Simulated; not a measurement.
# Effective band structure of GdAu2Si2 with antiparallel moments

Aim: the bands of GdAu2Si2 with antiparallel moments unfolded onto the small cell's zone, to see what the magnetic order does to them. Spin–orbit coupling is left out of the bands unless a step names it.

Method: DFT, LDA+U, plane-wave PAW, default files, scalar-relativistic.

This is a report of a sequence of runs, with most program output left out.

**1. The starting structure**

It takes space group I4/mmm (No. 139, tetragonal). The conventional cell has a = 4.243 Å, b = 4.243 Å, c = 10.165 Å, α = 90.00°, β = 90.00°, γ = 90.00°. Nearest to Au lie 4 Si at 2.55 Å and 4 Au at 3.00 Å and 4 Gd at 3.31 Å. Nearest to Gd lie 8 Si at 3.20 Å and 8 Au at 3.31 Å. Nearest to Si lie 1 Si at 2.24 Å and 4 Au at 2.55 Å and 4 Gd at 3.20 Å. How the cell was made: magnetic; ordering vector: [0.5, 0.0, 0.0]. Farther neighbours are not listed.

**2. Unfolding onto the small cell**

The supercell folds the bands of 2 small cells together. Projecting each state on the small cell's wave vectors undoes that and gives the initial-state part of what angle-resolved photoemission maps, without matrix elements.

Input file input.yaml:

```yaml
crystal:
  lattice:
    - [-4.243, 4.243, 10.1647]
    - [2.1215, -2.1215, 5.08235]
    - [2.1215, 2.1215, -5.08235]
  atoms:
    - { symbol: Au, position: [0.125, 0.75, 0.5] }
    - { symbol: Au, position: [0.625, 0.75, 0.5] }
    - { symbol: Au, position: [0.375, 0.25, 0.5] }
    - { symbol: Au, position: [0.875, 0.25, 0.5] }
    - { symbol: Gd, position: [0.0, 0.0, 0.0], spin: 7.0 }
    - { symbol: Gd, position: [0.5, 0.0, 0.0], spin: -7.0 }
    - { symbol: Si, position: [0.305, 0.61, 0.0] }
    - { symbol: Si, position: [0.805, 0.61, 0.0] }
    - { symbol: Si, position: [0.195, 0.39, 0.0] }
    - { symbol: Si, position: [0.695, 0.39, 0.0] }
magnetization:
  spin_polarized: true
kpoints:
  mp_grid: { grid: [10, 10, 10] }
scf:
  occupations: { method: fermi_dirac, width: 0.05 }
  n_extra_bands: 13
hamiltonian:
  xc: lda
  pseudopotentials: { kind: paw }
  hubbard: [{ species: Gd, l: f, u_eff: 6 }]
output:
  forces: true
  stress: true
  dos:
    projected: true
    de: 0.05
    e_range: [-30, 12]
    method: { smearing: { sigma: 0.1, scheme: gaussian } }
  eigenstates:
    kpoints:
      - [0.0, 0.0, 0.0]
      - [0.0, 0.0, 0.04166667]
      - [0.0, 0.0, 0.08333333]
      - [0.0, 0.0, 0.125]
      - [0.0, 0.0, 0.16666667]
      - [0.0, 0.0, 0.20833333]
      # [... 36 more points ...]
      - [-0.344065, -0.3279675, -0.3279675]
      - [-0.412878, -0.293561, -0.293561]
    e_range: [-9.0, 4.0]
    unfold: { supercell_matrix: [[2, 0, 0], [0, 1, 0], [0, 0, 1]] }
```

Run with:

```bash
dft run input.yaml --threads 2 --pin off --max-ram 6144MiB --backend cpu --events-out ev --progress --plain --runs-dir out
```

Elapsed: 7.1 min, on 2 threads of Arm Neoverse V2, shared host; peak memory 5.7 GiB.

Numbers from this step:

| Item | Value |
| --- | --- |
| free energy | -72154.2579 eV |
| energy at zero smearing | -72154.2481 eV |
| smearing term TS | 0.01962 eV |
| Fermi energy | 15.76 eV |
| absolute magnetization | 14.54 μB |
| symmetry operations | 4 |
| pressure | -4.199 GPa |
| zero of energy | Fermi level |
| share of occupied states in no projected shell | 0.0104 of the occupied states in the window |
| DOS at the Fermi level | 2.397 states/eV/cell |

A(k,E), total, spin up over k along the path and E. Zero: Fermi level.

Ten even steps from '0' (0.0 eV⁻¹) to '9' (8.1 eV⁻¹), each cell a mean:
```
334342223433233354323322665365
111101111122100131001124434324
201000100000120112100223000211
010000000000002211020021000220
310000000000001210102310000110
010000000000003000011000001000
001000000000010001000011111201
121122000000120011433100021022
333421210000311110001221322212
112245455654210000001123321000
000000122244211000101001000000
210010000011000121031233222000
023111112201200000123110000300
656410243211021001444622221230
653476533455654426434685432246
022215777788545684442013444434
001374334443689875310000122246
444333100000000244434444333566
332201100000023222332333333221
112222344444420000021122222100
100001111111000000000100000000
888999988888987777788888888877
```
Columns: k along the path (Å⁻¹) from 0 to 4.13 (not evenly spaced); rows upwards: E (eV) from -8.7 to 2.33.

A(k,E), total, spin dn over k along the path and E. Zero: Fermi level.

Ten even steps from '0' (0.0 eV⁻¹) to '9' (8.1 eV⁻¹), each cell a mean:
```
334342223433233354323322665365
111101111122100131001124434324
201000100000120112100223000211
010000000000002211020021000220
310000000000001210102310000110
010000000000003000011000001000
001000000000010001000011111201
121122000000120011433100021022
333421210000311110001221322212
112245455654210000001123321000
000000122244211000101001000000
210010000011000121031233222000
023111112201200000123110000300
656410243211021001444622221230
653476533455654426434685432246
022215777788545684442013444434
001374334443689875310000122246
444333100000000244434444333566
332201100000023222332333333221
112222344444420000021122222100
100001111111000000000100000000
888999988888987777788888888877
```
Columns: k along the path (Å⁻¹) from 0 to 4.13 (not evenly spaced); rows upwards: E (eV) from -8.7 to 2.33.

Peaks of A(k,E) at the labelled points: for each region the eleven nearest the zero at most, each over 6 % of that point's highest, and the highest may be left out; weight and spread sum the levels within three half widths or 0.3 eV, so near peaks share levels. Peaks of the spectral function, the first 40 of 56 rows:

| point | weight on | E (eV) | A (1/eV) | weight near the peak | rms spread of levels (eV) |
| --- | --- | --- | --- | --- | --- |
| Γ | total | -5.08 | 26.67 | 5.97 | 0.082 |
| Γ | total | -4.9 | 14.46 | 6.001 | 0.084 |
| Γ | total | -4.38 | 25.54 | 5.995 | 0.048 |
| Γ | total | -3.24 | 12.81 | 2.005 | 0.001 |
| Γ | total | -2.14 | 25.38 | 3.984 | 0.002 |
| Γ | total | -1.2 | 12.57 | 1.988 | 0 |
| Γ | total | 0.24 | 16.86 | 3.943 | 0.05 |
| Γ | total | 1.1 | 12.11 | 1.918 | 0 |
| Γ | total | 1.76 | 5.252 | 2.239 | 0.12 |
| Γ | total | 2 | 9.357 | 2.029 | 0.106 |
| X | total | -4.56 | 14.81 | 6.006 | 0.087 |
| X | total | -4.06 | 12.83 | 1.999 | 0 |
| X | total | -3.02 | 13.04 | 2.003 | 0.011 |
| X | total | -2.52 | 14.56 | 5.989 | 0.105 |
| X | total | -2.4 | 15.9 | 5.989 | 0.105 |
| X | total | -2.28 | 15.1 | 5.989 | 0.105 |
| X | total | 1.68 | 2.98 | 1.983 | 0.091 |
| X | total | 1.9 | 10.57 | 1.983 | 0.091 |
| X | total | 2.28 | 12.94 | 6.138 | 0.102 |
| P | total | -5.52 | 28.18 | 9.99 | 0.089 |
| P | total | -5.16 | 13.87 | 2.007 | 0.011 |
| P | total | -4.74 | 25.51 | 3.997 | 0.006 |
| P | total | -3.58 | 12.64 | 1.998 | 0 |
| P | total | -2.78 | 25.86 | 3.994 | 0 |
| P | total | -2.38 | 25.68 | 4.005 | 0.012 |
| P | total | 1.5 | 6.322 | 2.013 | 0.122 |
| P | total | 1.74 | 7.428 | 2.077 | 0.135 |
| P | total | 2.36 | 20.05 | 7.425 | 0.088 |
| N | total | -5.32 | 26.62 | 6.069 | 0.082 |
| N | total | -4.76 | 12.51 | 1.994 | 0.015 |
| N | total | -3.26 | 12.52 | 1.997 | 0.006 |
| N | total | -1.68 | 12.66 | 1.993 | 0 |
| N | total | 0.24 | 13.12 | 3.939 | 0.11 |
| N | total | 0.46 | 13.2 | 3.939 | 0.11 |
| N | total | 1.68 | 12.41 | 6.017 | 0.089 |
| N | total | 1.86 | 22.14 | 6.017 | 0.089 |
| N | total | 2.32 | 12.33 | 5.862 | 0.092 |
| M | total | -5.4 | 14.02 | 5.995 | 0.097 |
| M | total | -5.18 | 25.68 | 5.989 | 0.097 |
| M | total | -4.28 | 12.9 | 2 | 0 |

The DOS has structure finer than the step of the table below, so its rows give means over 1 eV, whole bins alone (the curve runs from -25.0 to 2.12 eV). Peaks (eV: height): total -23.2: 30.3, -21.0: 29.4, -8.6: 67.3, -5.9: 21.9; Au 5d -5.9: 18.0, -5.1: 17.9; Gd 4f -8.6: 65.7; Si 3p -6.7: 2.17, -5.9: 2.16, -2.9: 2.62, -1.7: 2.84; Gd 5d -10.3: 0.681, -5.9: 0.632, -1.7: 1.73.

* holds the states left over by the projection beside any projected weight of its own, shared among the starred shells. DOS against E, zero at the Fermi level; means over each step; 7 of 11 lines; values in states/eV/cell:

```csv
E (eV),total,Au 5d,Gd 4f,Si 3p,Gd 5d,Si 3s,Au 6s
-24,7.0e-4,0,0,8.5e-6,0,0,2.5e-6
-23,6.00,0.0102,0,0.0599,0.00402,0.00948,0.0154
-22,0,0,0,0,0,0,0
-21,6.00,0.0148,0,0.0808,0.00536,0.0146,0.0219
-20,0,0,0,0,0,0,0
-19,0,0,0,0,0,0,0
-18,0,0,0,0,0,0,0
-17,0,0,0,0,0,0,0
-16,0,0,0,0,0,0,0
-15,0,0,0,0,0,0,0
-14,0,0,0,0,0,0,0
-13,0,0,0,0,0,0,0
-12,0.181,0.00207,0,0.00377,3.8e-4,0.0781,0.0607
-11,1.85,0.104,0.00349,0.0986,0.0526,0.982,0.414
-10,2.66,0.340,0.0114,0.205,0.210,1.51,0.302
-9,13.5,0.814,10.6,0.497,0.198,1.02,0.337
-8,4.55,0.560,3.31,0.271,0.0524,0.184,0.151
-7,8.26,5.42,0.0350,1.66,0.206,0.118,0.596
-6,15.5,12.5,0.0205,1.79,0.447,0.144,0.391
-5,15.2,12.9,0.0180,1.20,0.333,0.201,0.313
-4,3.59,2.02,0.00334,0.899,0.138,0.161,0.138
-3,3.87,1.13,0.00544,1.47,0.504,0.287,0.168
-2,5.89,1.61,0.0111,2.32,1.15,0.189,0.281
-1,3.64,0.676,0.0160,1.32,1.04,0.181,0.117
0,2.45,0.318,0.0294,0.834,0.851,0.108,0.0772
1,4.13,0.290,0.140,0.696,1.67,0.432,0.404
```

This run's widths, added to any smearing of the DOS itself: Gaussian 0.6 eV, Lorentzian 0.05 eV plus 0.03 an eV of depth. Table of intensity by binding energy, zero at the Fermi level; values in % of the maximum within 13 eV:

```csv
binding energy (eV),21.2 eV,150 eV,1486.7 eV,5950 eV,8047.8 eV
-1,0.368,0.0795,0.316,0.323,0.326
0,6.01,0.491,2.68,2.63,2.62
1,15.0,1.13,7.20,7.45,7.45
2,22.5,1.82,13.0,14.3,14.4
3,15.5,1.49,10.5,11.8,11.9
4,19.6,1.59,16.3,19.2,19.3
5,93.3,5.35,78.7,93.9,93.9
6,88.7,5.67,74.5,88.4,88.4
7,38.8,4.81,34.6,39.4,39.7
8,8.24,28.6,32.6,11.1,9.98
9,9.97,48.9,52.3,14.8,12.9
10,4.87,3.67,7.23,5.65,5.83
11,2.30,1.52,3.77,3.75,4.10
12,-,0.550,1.09,0.981,1.07
13,-,0.295,0.576,0.498,0.531
14,-,0.197,0.431,0.426,0.464
15,-,0.144,0.375,0.433,0.483
16,-,0.115,0.373,0.502,0.571
17,-,0.0997,0.430,0.662,0.767
18,-,0.0990,0.598,1.02,1.20
19,-,0.128,1.11,2.05,2.42
20,-,0.341,3.98,7.68,9.13
21,-,1.58,20.2,39.3,46.8
22,-,0.475,5.86,11.4,13.5
23,-,1.39,17.9,35.0,41.6
24,-,0.445,5.57,10.8,12.9
```

Maxima picked by a test of local sharpness, so broad peaks and shoulders can be missing; peaks within 0.45 eV of a curve's cut are left out. Valence peaks, by row:

```
photon energy (eV)  binding energy (eV)  height (% of the maximum within 13 eV)  main shell  its share (%)
              21.2                 10.3                                    5.65       Au 5d          51.02
              21.2                  8.7                                   11.27       Au 5d          56.48
              21.2                 5.35                                     100       Au 5d          95.23
              21.2                 1.75                                   22.95       Gd 5d          51.24
               150                  8.6                                     100       Gd 4f          99.16
              1487                23.15                                   19.27       Gd 5p          99.35
              1487                   21                                   20.31       Gd 5p          99.12
              1487                  8.6                                     100       Gd 4f          93.18
              1487                  5.3                                   83.94       Au 5d          97.29
              1487                 2.25                                   13.43       Au 5d          77.95
              5950                23.15                                    37.6       Gd 5p          99.66
              5950                   21                                   39.59       Gd 5p          99.54
              5950                10.35                                    6.75       Au 5d          43.74
              5950                  8.6                                   20.83       Gd 4f          61.44
              5950                  5.3                                     100       Au 5d          98.11
              5950                  2.3                                   15.15       Au 5d           83.5
              8048                23.15                                   44.74       Gd 5p           99.7
              8048                   21                                    47.1       Gd 5p          99.59
              8048                 10.4                                     7.1       Au 5d          40.82
              8048                 8.65                                    16.6       Gd 4f          48.93
              8048                  5.3                                     100       Au 5d          97.88
              8048                  2.3                                   15.32       Au 5d          82.41
```

The intensity has structure finer than the step of the table below, so its rows give means over 1 eV, whole bins alone (the curve runs from -25.0 to 1.43 eV). Peaks (eV: height): Au L-beta5 -5.6: 100.0; Si K-beta -6.0: 78.9, -2.0: 99.9; Si K-beta, E along x -6.0: 83.3, -2.0: 128; Si K-beta, E along y -6.0: 83.3, -2.0: 128; Si K-beta, E along z -9.0: 52.0, -5.0: 82.9, -1.4: 53.1.

Shapes are the site's partial DOS without matrix elements, which overweights lines from ligand s bands. Intensity against emission energy less the core level's binding energy, zero at the Fermi level; means over each step; values in % of the unpolarised maximum:

```csv
emission energy less the core level's binding energy (eV),Au L-beta5,Si K-beta,"Si K-beta, E along x","Si K-beta, E along y","Si K-beta, E along z","Si L2,3"
-24,2.69,0.908,1.07,1.07,0.585,0.167
-23,3.01,1.60,1.94,1.90,0.964,0.344
-22,3.38,1.26,1.48,1.51,0.802,0.223
-21,3.82,2.15,2.56,2.60,1.29,0.541
-20,4.34,1.03,1.21,1.18,0.722,0.218
-19,4.98,0.543,0.566,0.561,0.502,0.156
-18,5.79,0.484,0.467,0.466,0.518,0.179
-17,6.81,0.517,0.475,0.475,0.601,0.228
-16,8.14,0.601,0.531,0.531,0.741,0.311
-15,9.91,0.740,0.628,0.628,0.961,0.458
-14,12.3,0.967,0.782,0.783,1.34,0.760
-13,15.6,1.40,1.05,1.05,2.09,1.62
-12,20.3,2.64,1.72,1.73,4.46,8.80
-11,27.0,6.89,3.53,3.54,13.6,52.7
-10,36.4,13.0,4.70,4.71,29.5,64.7
-9,49.4,21.4,8.03,8.03,48.1,45.6
-8,66.5,28.4,22.5,22.5,40.2,14.4
-7,85.1,65.3,63.9,63.8,68.1,6.74
-6,97.8,77.1,80.1,80.1,71.1,7.84
-5,96.9,61.9,53.8,53.8,78.2,10.1
-4,83.3,50.7,49.0,48.9,54.3,9.05
-3,65.8,72.7,91.7,91.6,34.8,14.3
-2,50.4,96.7,123,123,44.2,10.3
-1,38.0,66.4,76.8,77.0,45.4,9.38
0,28.5,27.3,31.9,32.5,16.4,3.54
```

Window up to 2.1 eV. Shell moments, by row:

```csv
element,shell,occupied states an atom,centre of occupied part (eV),rms width of occupied part (eV),centre up to the window's top (eV),rms width up to the window's top (eV)
Au,6s,0.836,-6.94,3.419,-5.092,4.616
Au,6p*,0.1962,-3.346,2.597,-1.195,3.066
Au,5d,9.567,-5.463,1.589,-5.359,1.779
Gd,6s,0.4896,-5.985,3.584,-4.523,4.365
Gd,5p,5.875,-22.08,1.103,-22.08,1.103
Gd,6p*,0.2715,-4.319,3.072,-2.167,3.698
Gd,5d,2.39,-3.418,2.989,-1.293,3.278
Gd,4f,7.027,-8.544,0.4705,-7.861,2.62
Si,3s,1.286,-8.361,3.235,-6.854,4.626
Si,3p,3.087,-4.472,3.171,-3.835,3.478
```

Recipe: projected DOS times atomic cross section and asymmetry factor (unpolarised light, 60° from the beam), occupied states only, Fermi edge at 20 K, a Lorentzian width of 0.05 eV growing by 0.03 eV per eV of binding energy, and a resolution of 0.6 eV. Curves are cut 10 eV under the photon energy, above any shell that the free atom's threshold puts out of reach, or at the lower edge of the window: 11.2 eV at 21.2 eV, 25 eV at 150 eV, 25 eV at 1486.7 eV, 25 eV at 5950 eV and 25 eV at 8047.8 eV. A star in tables and legends marks shells that hold the states left over by the projection (1.0 % of the filled ones), a stand-in for orbitals that the files don't project on. Matrix elements of the solid and inelastic losses aren't modelled, nor non-dipole terms, which matter above 3 keV.

Share of each shell in the spectrum's area (%), by photon energy:

```
shell  21.2 eV  150 eV  1486.7 eV  5950 eV  8047.8 eV
Au 6s      0.2     0.2        0.6      1.6        2.1
Au 5d     83.1     9.9       57.1     65.6       62.7
Gd 5p      0.0     3.4       13.9     26.0       29.7
Gd 5d     13.6     0.2        2.3      1.6        1.4
Gd 4f      1.0    80.3       23.6      3.1        1.9
Si 3s      0.5     2.0        1.7      1.6        1.6
Si 3p      1.4     3.9        0.7      0.2        0.1
```

The DOS rests on a finite mesh, so a small value at the Fermi level is uncertain. At the Fermi level the DOS is 2.40 states/eV a cell, and on the broadened curves Gd 5d holds 35 % of the total there.

[end of part 1 of 2]

[Logs are printed without paths, hosts, clocks, repeated set-up lines and the standing remarks that a program may print on its own settings, such as how far it seeks lower states.]

[Hosts, paths, dates, database ids (printed as entryN), source tags and the programs' standing remarks are cut or masked in the printed files.]

[Maps of the electrostatic potential energy from the program leave out the sawtooth potential of an applied field or a dipole correction, so their vacuum need not be flat; work functions include it.]
